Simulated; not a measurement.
# fcc Co(111) / fcc Al(111) interface, two mixed layers, 2x2: specific resistance, part 2 of 2

Aim: the specific resistance of the fcc Co(111) / fcc Al(111) interface, two mixed layers, 2x2. Experiment: current-perpendicular-to-plane resistances of sputtered multilayers at 4.2 K give 2AR* = 11.1 ± 0.02 fΩ m² and a spin-asymmetry γ = 0.05 (J. Bass, CPP magnetoresistance of magnetic multilayers: a critical review, arXiv:1511.07387 (2015), Table 13). Those interfaces are textured, rough and intermixed over some layers.

unnamed code; plane-wave DFT, PBE, PAW files, collinear spin; ballistic transport by layer matching (Landauer), zero bias.

So far. Step 2 (Transmission: mixed layers, first draw): Transmission over k1 and k2. At -0.0200 eV from the Fermi level (the log's summary may quote the solved energy on the other side of it), spin down.

## 2. Transmission: mixed layers, first draw (continued)

Spin density in the ca plane at fractional y = 0.000, with atoms of Co and Al within 0.2 Å of it.

Values in e/Å³, 8 rows by 16 columns, each cell a mean:
```
0.0 0.0 0.0 0.0 1.2 0.1 0.0 0.0 0.0 0.0 0.5 0.0 0.0 0.0 0.0 0.0
0.0 0.0 0.1 0.0 0.0 0.0 0.1 0.0 0.0 0.0 0.0 0.0 0.0 0.0 0.0 0.0
0.0 0.0 0.0 0.0 0.1 0.0 0.0 0.0 0.0 0.0 0.0 0.0 0.0 0.0 0.0 0.0
0.0 0.0 0.0 0.0 2.3 0.1 0.0 0.0 0.0 0.0 0.0 0.0 0.0 0.0 0.0 0.0
0.0 0.0 0.0 0.0 1.3 0.1 0.0 0.0 0.0 0.0 0.0 0.0 0.0 0.0 0.0 0.0
0.0 0.0 0.1 0.0 0.0 0.0 0.1 0.0 0.1 0.0 0.0 0.0 0.0 0.0 0.0 0.0
0.0 0.0 0.0 0.0 0.1 0.0 0.1 0.0 0.0 0.0 0.0 0.0 0.0 0.0 0.0 0.0
0.0 0.0 0.0 0.0 2.4 0.1 0.0 0.0 0.0 0.1 1.0 0.0 0.0 0.0 0.0 0.0
```
Columns run along c (16.0 Å, from fractional 0.18 to 0.58 of the cell), rows up along a (5.4 Å). Atoms in or near the plane, at fractional coordinates: Co at (0.29, 0.00), Co at (0.29, 0.50), Co at (0.44, 0.00), Al at (0.44, 0.50).

Valence density in the ca plane at fractional y = 0.000, with atoms of Co and Al within 0.2 Å of it. It is the smooth field of the valence electrons, not physical close to the nuclei.

Ten steps, logarithmic in the rise over the least value, from '0' (0 e/Å³) to '9' (43 e/Å³), each cell a mean:
```
10000000012687310000000001268730000000000000
11110011111343111110000000134310000000000000
11221112110111111211100000011100000000000000
11221112210000011221100000000000000000000000
11111111111122111111000000000000000000000000
11000000011465211000000000000000000000000000
10000000012798410000000000000000000000000000
10000000012687310000000000000000000000000000
11110011111343111110011100000000000000000000
11221112110111111211112100000000000000000000
11221112210000011221122110000000000000000000
11111111111122111111111100012100000000000000
11000000011465211000000000256520000000000000
10000000012798410000000001379841000000000000
```
Columns run along c (16.0 Å, from fractional 0.18 to 0.58 of the cell), rows up along a (5.4 Å). Atoms in or near the plane, at fractional coordinates: Co at (0.29, 0.00), Co at (0.29, 0.50), Co at (0.44, 0.00), Al at (0.44, 0.50).

ELF in the ca plane at fractional y = 0.000, with atoms of Co and Al within 0.2 Å of it. It is the smooth field of the valence electrons, not physical close to the nuclei.

Ten even steps from '0' (0.05) to '9' (0.97), each cell a mean:
```
12222222221587213222344542168621246765212467
21111211121122121112454543123211246665433567
21111211112111211112453344221122345555544555
11111111112222211112453344444443344455545554
21111211112111121112454455554554345665434566
12112211221364122112344555410134456775323467
12322222321698213222233455301014456765212467
12222222221586212222222345300024456765212467
21111211121232121112211124432344446765323567
21111211112111211111111112455554345555444555
11111111112222211111111112333333344455545554
21111211112111121112211112111112345665434566
12112211221364122112221232136411246765322467
12322222321798313222233432279821246765212467
```
Columns run along c (16.0 Å, from fractional 0.18 to 0.58 of the cell), rows up along a (5.4 Å). Atoms in or near the plane, at fractional coordinates: Co at (0.29, 0.00), Co at (0.29, 0.50), Co at (0.44, 0.00), Al at (0.44, 0.50).

Nearest the Fermi level spin up passes 2.25 of 3.25 channels of the lower lead and spin down 2.16 of 9.02.

## 3. Resistance: mixed layers, first draw

This step: plane-wave DFT, PBE, PAW files, collinear spin; ballistic transport by layer matching (Landauer), zero bias; specific resistance of one interface, 1/T less the mean of the leads' 1/N.

Numbers from this step:

```yaml
area_resistance: 0.7275 fΩ m²
t_over_the_leads_mean_channel_count: 0.4123
spin_asymmetry_gamma: 0.2552 (R down - R up) / (R down + R up)
twice_the_interface_resistance_2ar_or_2ar_star_for_magnets: 1.556 fΩ m²
```

2AR*, the mean of the two spins' resistances, is 1.56 fΩ m² here, against 11.1 measured.

By hand, with means over the energies near the Fermi level: RA per spin = A (h/e²)(1/T − ½[1/N₁ + 1/N₂]); spin up: 24.95×10⁻²⁰ m² × 25 813 Ω × (1/2.261 − ½[1/3.262 + 1/4.588]) = 1.16 fΩ m²; spin down: 24.95×10⁻²⁰ m² × 25 813 Ω × (1/2.134 − ½[1/8.883 + 1/4.592]) = 1.95 fΩ m². The spins conduct in parallel, so 1/RA = 1/1.16 + 1/1.95 and RA = 0.727 fΩ m²; γ = (1.95 − 1.16)/(1.95 + 1.16) = 0.26, and 2AR* = (1.16 + 1.95)/2 = 1.56 fΩ m².

## 4. Transmission: mixed layers, second draw, draw 5

A second random filling shows the spread between draws.

This step: plane-wave DFT, PBE, PAW files, collinear spin; ballistic transport by layer matching (Landauer), zero bias.

System of this step: fcc Co(111) / fcc Al(111) interface, two mixed layers, 2x2. The cell holds 72 atoms: 36 Co and 36 Al. Its edges and angles: a = 5.367 Å, b = 5.367 Å, c = 39.966 Å, α = 90.0°, β = 90.0°, γ = 120.0°. It derives from Co and Al. Regions: Co, 36 atoms (34 Co and 2 Al); Al, 36 atoms (2 Co and 34 Al). The structure's axis is c.

input.yaml

```yaml
crystal:
  lattice:
    - [5.3673385042, 0.0, 0.0]
    - [-2.6836692521, 4.6482514953, 0.0]
    - [0.0, 0.0, 39.966239671]
  atoms:
    - { symbol: Co, position: [0.0, 0.0, 0.025021118], spin: 2.0 }
    - { symbol: Co, position: [0.0, 0.5, 0.025021118], spin: 2.0 }
    - { symbol: Co, position: [0.5, 0.0, 0.025021118], spin: 2.0 }
    - { symbol: Co, position: [0.5, 0.5, 0.025021118], spin: 2.0 }
    - { symbol: Co, position: [0.1666666667, 0.3333333333, 0.0696095145], spin: 2.0 }
    - { symbol: Co, position: [0.1666666667, 0.8333333333, 0.0696095145], spin: 2.0 }
    - { symbol: Co, position: [0.6666666667, 0.3333333333, 0.0696095145], spin: 2.0 }
    - { symbol: Co, position: [0.6666666667, 0.8333333333, 0.0696095145], spin: 2.0 }
    - { symbol: Co, position: [0.3333333333, 0.1666666667, 0.1141979109], spin: 2.0 }
    - { symbol: Co, position: [0.3333333333, 0.6666666667, 0.1141979109], spin: 2.0 }
    - { symbol: Co, position: [0.8333333333, 0.1666666667, 0.1141979109], spin: 2.0 }
    - { symbol: Co, position: [0.8333333333, 0.6666666667, 0.1141979109], spin: 2.0 }
    - { symbol: Co, position: [0.0, 0.0, 0.1587863074], spin: 2.0 }
    - { symbol: Co, position: [0.0, 0.5, 0.1587863074], spin: 2.0 }
    - { symbol: Co, position: [0.5, 0.0, 0.1587863074], spin: 2.0 }
    - { symbol: Co, position: [0.5, 0.5, 0.1587863074], spin: 2.0 }
    - { symbol: Co, position: [0.1666666667, 0.3333333333, 0.2033747038], spin: 2.0 }
    - { symbol: Co, position: [0.1666666667, 0.8333333333, 0.2033747038], spin: 2.0 }
    - { symbol: Co, position: [0.6666666667, 0.3333333333, 0.2033747038], spin: 2.0 }
    - { symbol: Co, position: [0.6666666667, 0.8333333333, 0.2033747038], spin: 2.0 }
    - { symbol: Co, position: [0.3333333333, 0.1666666667, 0.2479631003], spin: 2.0 }
    - { symbol: Co, position: [0.3333333333, 0.6666666667, 0.2479631003], spin: 2.0 }
    - { symbol: Co, position: [0.8333333333, 0.1666666667, 0.2479631003], spin: 2.0 }
    - { symbol: Co, position: [0.8333333333, 0.6666666667, 0.2479631003], spin: 2.0 }
    - { symbol: Co, position: [0.0, 0.0, 0.2925514967], spin: 2.0 }
    - { symbol: Co, position: [0.0, 0.5, 0.2925514967], spin: 2.0 }
    - { symbol: Co, position: [0.5, 0.0, 0.2925514967], spin: 2.0 }
    - { symbol: Co, position: [0.5, 0.5, 0.2925514967], spin: 2.0 }
    - { symbol: Co, position: [0.1666666667, 0.3333333333, 0.3371398932], spin: 2.0 }
    - { symbol: Co, position: [0.1666666667, 0.8333333333, 0.3371398932], spin: 2.0 }
    - { symbol: Co, position: [0.6666666667, 0.3333333333, 0.3371398932], spin: 2.0 }
    - { symbol: Co, position: [0.6666666667, 0.8333333333, 0.3371398932], spin: 2.0 }
    - { symbol: Co, position: [0.3333333333, 0.1666666667, 0.3817282896], spin: 2.0 }
    - { symbol: Al, position: [0.3333333333, 0.6666666667, 0.3817282896] }
    - { symbol: Al, position: [0.8333333333, 0.1666666667, 0.3817282896] }
    - { symbol: Co, position: [0.8333333333, 0.6666666667, 0.3817282896], spin: 2.0 }
    - { symbol: Co, position: [0.0, 0.0, 0.4372838452], spin: 2.0 }
    - { symbol: Al, position: [0.0, 0.5, 0.4372838452] }
    - { symbol: Al, position: [0.5, 0.0, 0.4372838452] }
    - { symbol: Co, position: [0.5, 0.5, 0.4372838452], spin: 2.0 }
    - { symbol: Al, position: [0.1666666667, 0.3333333333, 0.5038065599] }
    - { symbol: Al, position: [0.1666666667, 0.8333333333, 0.5038065599] }
    - { symbol: Al, position: [0.6666666667, 0.3333333333, 0.5038065599] }
    - { symbol: Al, position: [0.6666666667, 0.8333333333, 0.5038065599] }
    - { symbol: Al, position: [0.3333333333, 0.1666666667, 0.5703292745] }
    - { symbol: Al, position: [0.3333333333, 0.6666666667, 0.5703292745] }
    - { symbol: Al, position: [0.8333333333, 0.1666666667, 0.5703292745] }
    - { symbol: Al, position: [0.8333333333, 0.6666666667, 0.5703292745] }
    - { symbol: Al, position: [0.0, 0.0, 0.6368519892] }
    - { symbol: Al, position: [0.0, 0.5, 0.6368519892] }
    - { symbol: Al, position: [0.5, 0.0, 0.6368519892] }
    - { symbol: Al, position: [0.5, 0.5, 0.6368519892] }
    - { symbol: Al, position: [0.1666666667, 0.3333333333, 0.7033747038] }
    - { symbol: Al, position: [0.1666666667, 0.8333333333, 0.7033747038] }
    - { symbol: Al, position: [0.6666666667, 0.3333333333, 0.7033747038] }
    - { symbol: Al, position: [0.6666666667, 0.8333333333, 0.7033747038] }
    - { symbol: Al, position: [0.3333333333, 0.1666666667, 0.7698974185] }
    - { symbol: Al, position: [0.3333333333, 0.6666666667, 0.7698974185] }
    - { symbol: Al, position: [0.8333333333, 0.1666666667, 0.7698974185] }
    - { symbol: Al, position: [0.8333333333, 0.6666666667, 0.7698974185] }
    - { symbol: Al, position: [0.0, 0.0, 0.8364201332] }
    - { symbol: Al, position: [0.0, 0.5, 0.8364201332] }
    - { symbol: Al, position: [0.5, 0.0, 0.8364201332] }
    - { symbol: Al, position: [0.5, 0.5, 0.8364201332] }
    - { symbol: Al, position: [0.1666666667, 0.3333333333, 0.9029428478] }
    - { symbol: Al, position: [0.1666666667, 0.8333333333, 0.9029428478] }
    - { symbol: Al, position: [0.6666666667, 0.3333333333, 0.9029428478] }
    - { symbol: Al, position: [0.6666666667, 0.8333333333, 0.9029428478] }
    - { symbol: Al, position: [0.3333333333, 0.1666666667, 0.9694655625] }
    - { symbol: Al, position: [0.3333333333, 0.6666666667, 0.9694655625] }
    - { symbol: Al, position: [0.8333333333, 0.1666666667, 0.9694655625] }
    - { symbol: Al, position: [0.8333333333, 0.6666666667, 0.9694655625] }
magnetization:
  spin_polarized: true
kpoints:
  mp_grid: { grid: [5, 5, 1] }
hamiltonian:
  xc: pbe
scf:
  occupations: { method: fermi_dirac, width: 0.1 }
output:
  transmission:
    leads: [[12, 16], [52, 56]]
    kmesh: [16, 16]
    e_range: [-0.06, 0.06]
    de: 0.04
  write_potential: true
  write_density: true
  volumetric_format: npy
```

Run with:

```console
$ dft run input.yaml --threads 8 --pin off --max-ram 15360MiB --backend cpu --events-out ev --progress --plain --runs-dir out
```

Numbers of over 12 decimals in the logs are rounded to 6 here.

The log of the run:

```text
[...]
Crystal: 72 atoms, lattice volume = 997.107 Å³
Basis set: ecut = 420 eV, 19327 PW (Γ)
Bands: 476, of which v1, the nominal top of the filled ones, is band 360 counted from 1 (359 counted from 0)
Symmetry: 4 space group operations
[...]
k-points: 9 of 25 (time reversal used)
[...]
Starting moments: Σ|m| = 72 μB on 36 of 72 sites
[...]
SCF iter   1: F=—  HF=-203880.937825 eV  |F-HF|=—  |Δ(HF+E_count)|=         —  Δρ=7.70e-2 (↑2.76e-2 ↓7.70e-2)  dr2=1.65e3  dr2_m=8.95e0  M=70.883 μB ∫|m|=73.145 μB  β_m=0.30  ethr=3.10e-3  ⟨swp⟩=5.7  Hψ=32985  notcnv=0  defer=373
[...]
SCF iter  23: F=-203883.275169 eV  HF=-203883.275169 eV  |F-HF|=3.34e-8  |Δ(HF+E_count)|=   1.80e-9  Δρ=1.15e-6 (↑2.85e-7 ↓1.15e-6)  dr2=3.83e-8  dr2_m=1.87e-9  M=58.256 μB ∫|m|=63.697 μB  ethr=1.22e-11  ⟨swp⟩=9.9  Hψ=35262  notcnv=0
SCF 1 converged in 23 iterations: F = -203883.275169 eV  dr2 = 3.83e-8
[...]
transmission: 513 of 5110 steps passed
transmission: 1026 of 5110 steps passed
[...]
transmission: 5110 of 5110 steps passed
SCF converged after 23 iterations
Magnetization: 58.2557 μB (389.1279 up, 330.8721 down)
Absolute magnetization: 63.7107 μB (∫|ρ↑−ρ↓|, with the PAW one-centre terms)
[...]
Per-site moments (μB) at R_I (Å): [(1.574209, 0.974088), (1.570825, 0.974088), (1.570825, 0.974088), (1.574209, 0.974088), (1.807657, 0.974088), (1.809098, 0.974088), (1.809098, 0.974088), (1.807657, 0.974088), (1.778530, 0.974088), (1.779796, 0.974088), (1.779796, 0.974088), (1.778530, 0.974088), (1.785939, 0.974088), (1.789585, 0.974088), (1.789585, 0.974088), (1.785939, 0.974088), (1.788552, 0.974088), (1.781944,  [...]
Free energy (F): -203883.275169 eV
[...]
Internal energy: -203881.067933 eV  (E = F + TS)
E sigma→0 (E₀):  -203882.171551 eV
Entropy (-TS):   -2.207236 eV (-30.656 meV/atom)
Fermi energy:    11.995328 eV
[...]
--- Band table (eV; the first three rows and the last of 18) ---
  k-point 0 ↑: bands = [... 356 lower, 10.7995, 10.8093, 10.8109, 10.8209, 10.8530, 10.8601, 10.8689, 10.8744, ... 112 higher]
  k-point 1 ↑: bands = [... 356 lower, 10.8097, 10.8215, 10.8325, 10.8423, 10.8571, 10.8650, 10.8888, 10.9118, ... 112 higher]
  k-point 2 ↑: bands = [... 356 lower, 10.8444, 10.8683, 10.8752, 10.8821, 10.8948, 10.9097, 10.9750, 11.0004, ... 112 higher]
  k-point 8 ↓: bands = [... 356 lower, 12.5096, 12.5099, 12.5129, 12.5489, 12.5677, 12.5976, 12.6135, 12.6136, ... 112 higher]
--- Transmission ---
  basis      : 211 plane waves across, 35 finite elements along
  points     : 73, standing for a mesh of 16 x 16
[...]
channels       : 3.250000e0 up, 9.023438e0 down
[...]
channels       : 4.527344e0 up, 4.527344e0 down
[...]
junction   : crystal 0 to crystal 1, 7.93 to 27.48 Å
    transmission   : 2.262406e0 up, 1.714063e0 down
[...]
```

Run time: 14 min. Hardware: 8 threads of AMD EPYC 7B13 (Zen 3), shared host; peak memory 9.4 GiB.

Numbers from this step:

| Item | Value |
| --- | --- |
| free energy | -203883.2752 eV |
| energy at zero smearing | -203882.1716 eV |
| Fermi energy | 12.00 eV |
| magnetization | 58.26 μB |
| absolute magnetization | 63.71 μB |
| transmission, spin up | 2.262 |
| transmission, spin down | 1.714 |
| step of the lead's potential | 8.4 meV |
| step of the upper lead's potential | 10.8 meV |

Per spin. Transmission, zone mean against energy, zero at the Fermi level:

| energy (eV) | T up | T down |
| --- | --- | --- |
| -0.0600 | 2.24 | 1.69 |
| -0.0200 | 2.26 | 1.71 |
| 0.0200 | 2.28 | 1.71 |
| 0.0600 | 2.32 | 1.74 |

Nearest the Fermi level spin up passes 2.26 of 3.25 channels of the lower lead and spin down 1.71 of 9.02.

## 5. Resistance: mixed layers, second draw

This step: plane-wave DFT, PBE, PAW files, collinear spin; ballistic transport by layer matching (Landauer), zero bias; specific resistance of one interface, 1/T less the mean of the leads' 1/N.

Numbers from this step:

* area resistance: 0.8017 fΩ m²
* T over the leads' mean channel count: 0.3743
* spin asymmetry γ: 0.4036 (R down - R up) / (R down + R up)
* twice the interface resistance (2AR, or 2AR* for magnets): 1.915 fΩ m²

2AR*, the mean of the two spins' resistances, is 1.92 fΩ m² here, against 1.56 in the first run; 37.4 % of the two leads' mean channel count pass, 41.2 % before.

## 6. Outcome

| Quantity | Value |
| --- | --- |
| 2AR*, mixed layers, first draw | 1.56 fΩ m² |
| spin asymmetry γ, mixed layers, first draw | 0.255 |
| 2AR*, mixed layers, second draw | 1.92 fΩ m² |
| spin asymmetry γ, mixed layers, second draw | 0.404 |
| twice the interface resistance (2AR, or 2AR* for magnets), measured | 11.1 fΩ m² at 4.2 K (measured, sputtered multilayers; J. Bass, CPP magnetoresistance of magnetic multilayers: a critical review, arXiv:1511.07387 (2015), Table 13) |
| spin asymmetry γ, measured | 0.05 at 4.2 K (measured, sputtered multilayers; J. Bass, CPP magnetoresistance of magnetic multilayers: a critical review, arXiv:1511.07387 (2015), Table 13) |

In words: One interface gives 2AR* = 1.56 fΩ m² (mixed layers, first draw). The misfit of 13.3 % is shared out in plane at constant volume, which leaves both metals far from their own cubic or hexagonal shape; the values belong to these strained forms. The two draws give 1.6 and 1.9 fΩ m². Against the measured 11.1 fΩ m², mixed layers, first draw gives 1.56, a ratio of 0.14: a clear miss. A misfit of 13.3 % forced into one lattice distorts both Fermi surfaces, while real films relax by dislocations. The computed spin asymmetry is 0.26 against 0.05, the same sign. The formula assumes diffuse scattering between interfaces; layers sit on ideal sites at each metal's own atomic volume. One magnetic start was tried, and the two spins conduct in parallel without mixing.

[Logs are printed without paths, hosts, clocks, repeated set-up lines and the standing remarks that a program may print on its own settings, such as how far it seeks lower states.]

[Hosts, paths, dates, database ids (printed as entryN), source tags and the programs' standing remarks are cut or masked in the printed files.]
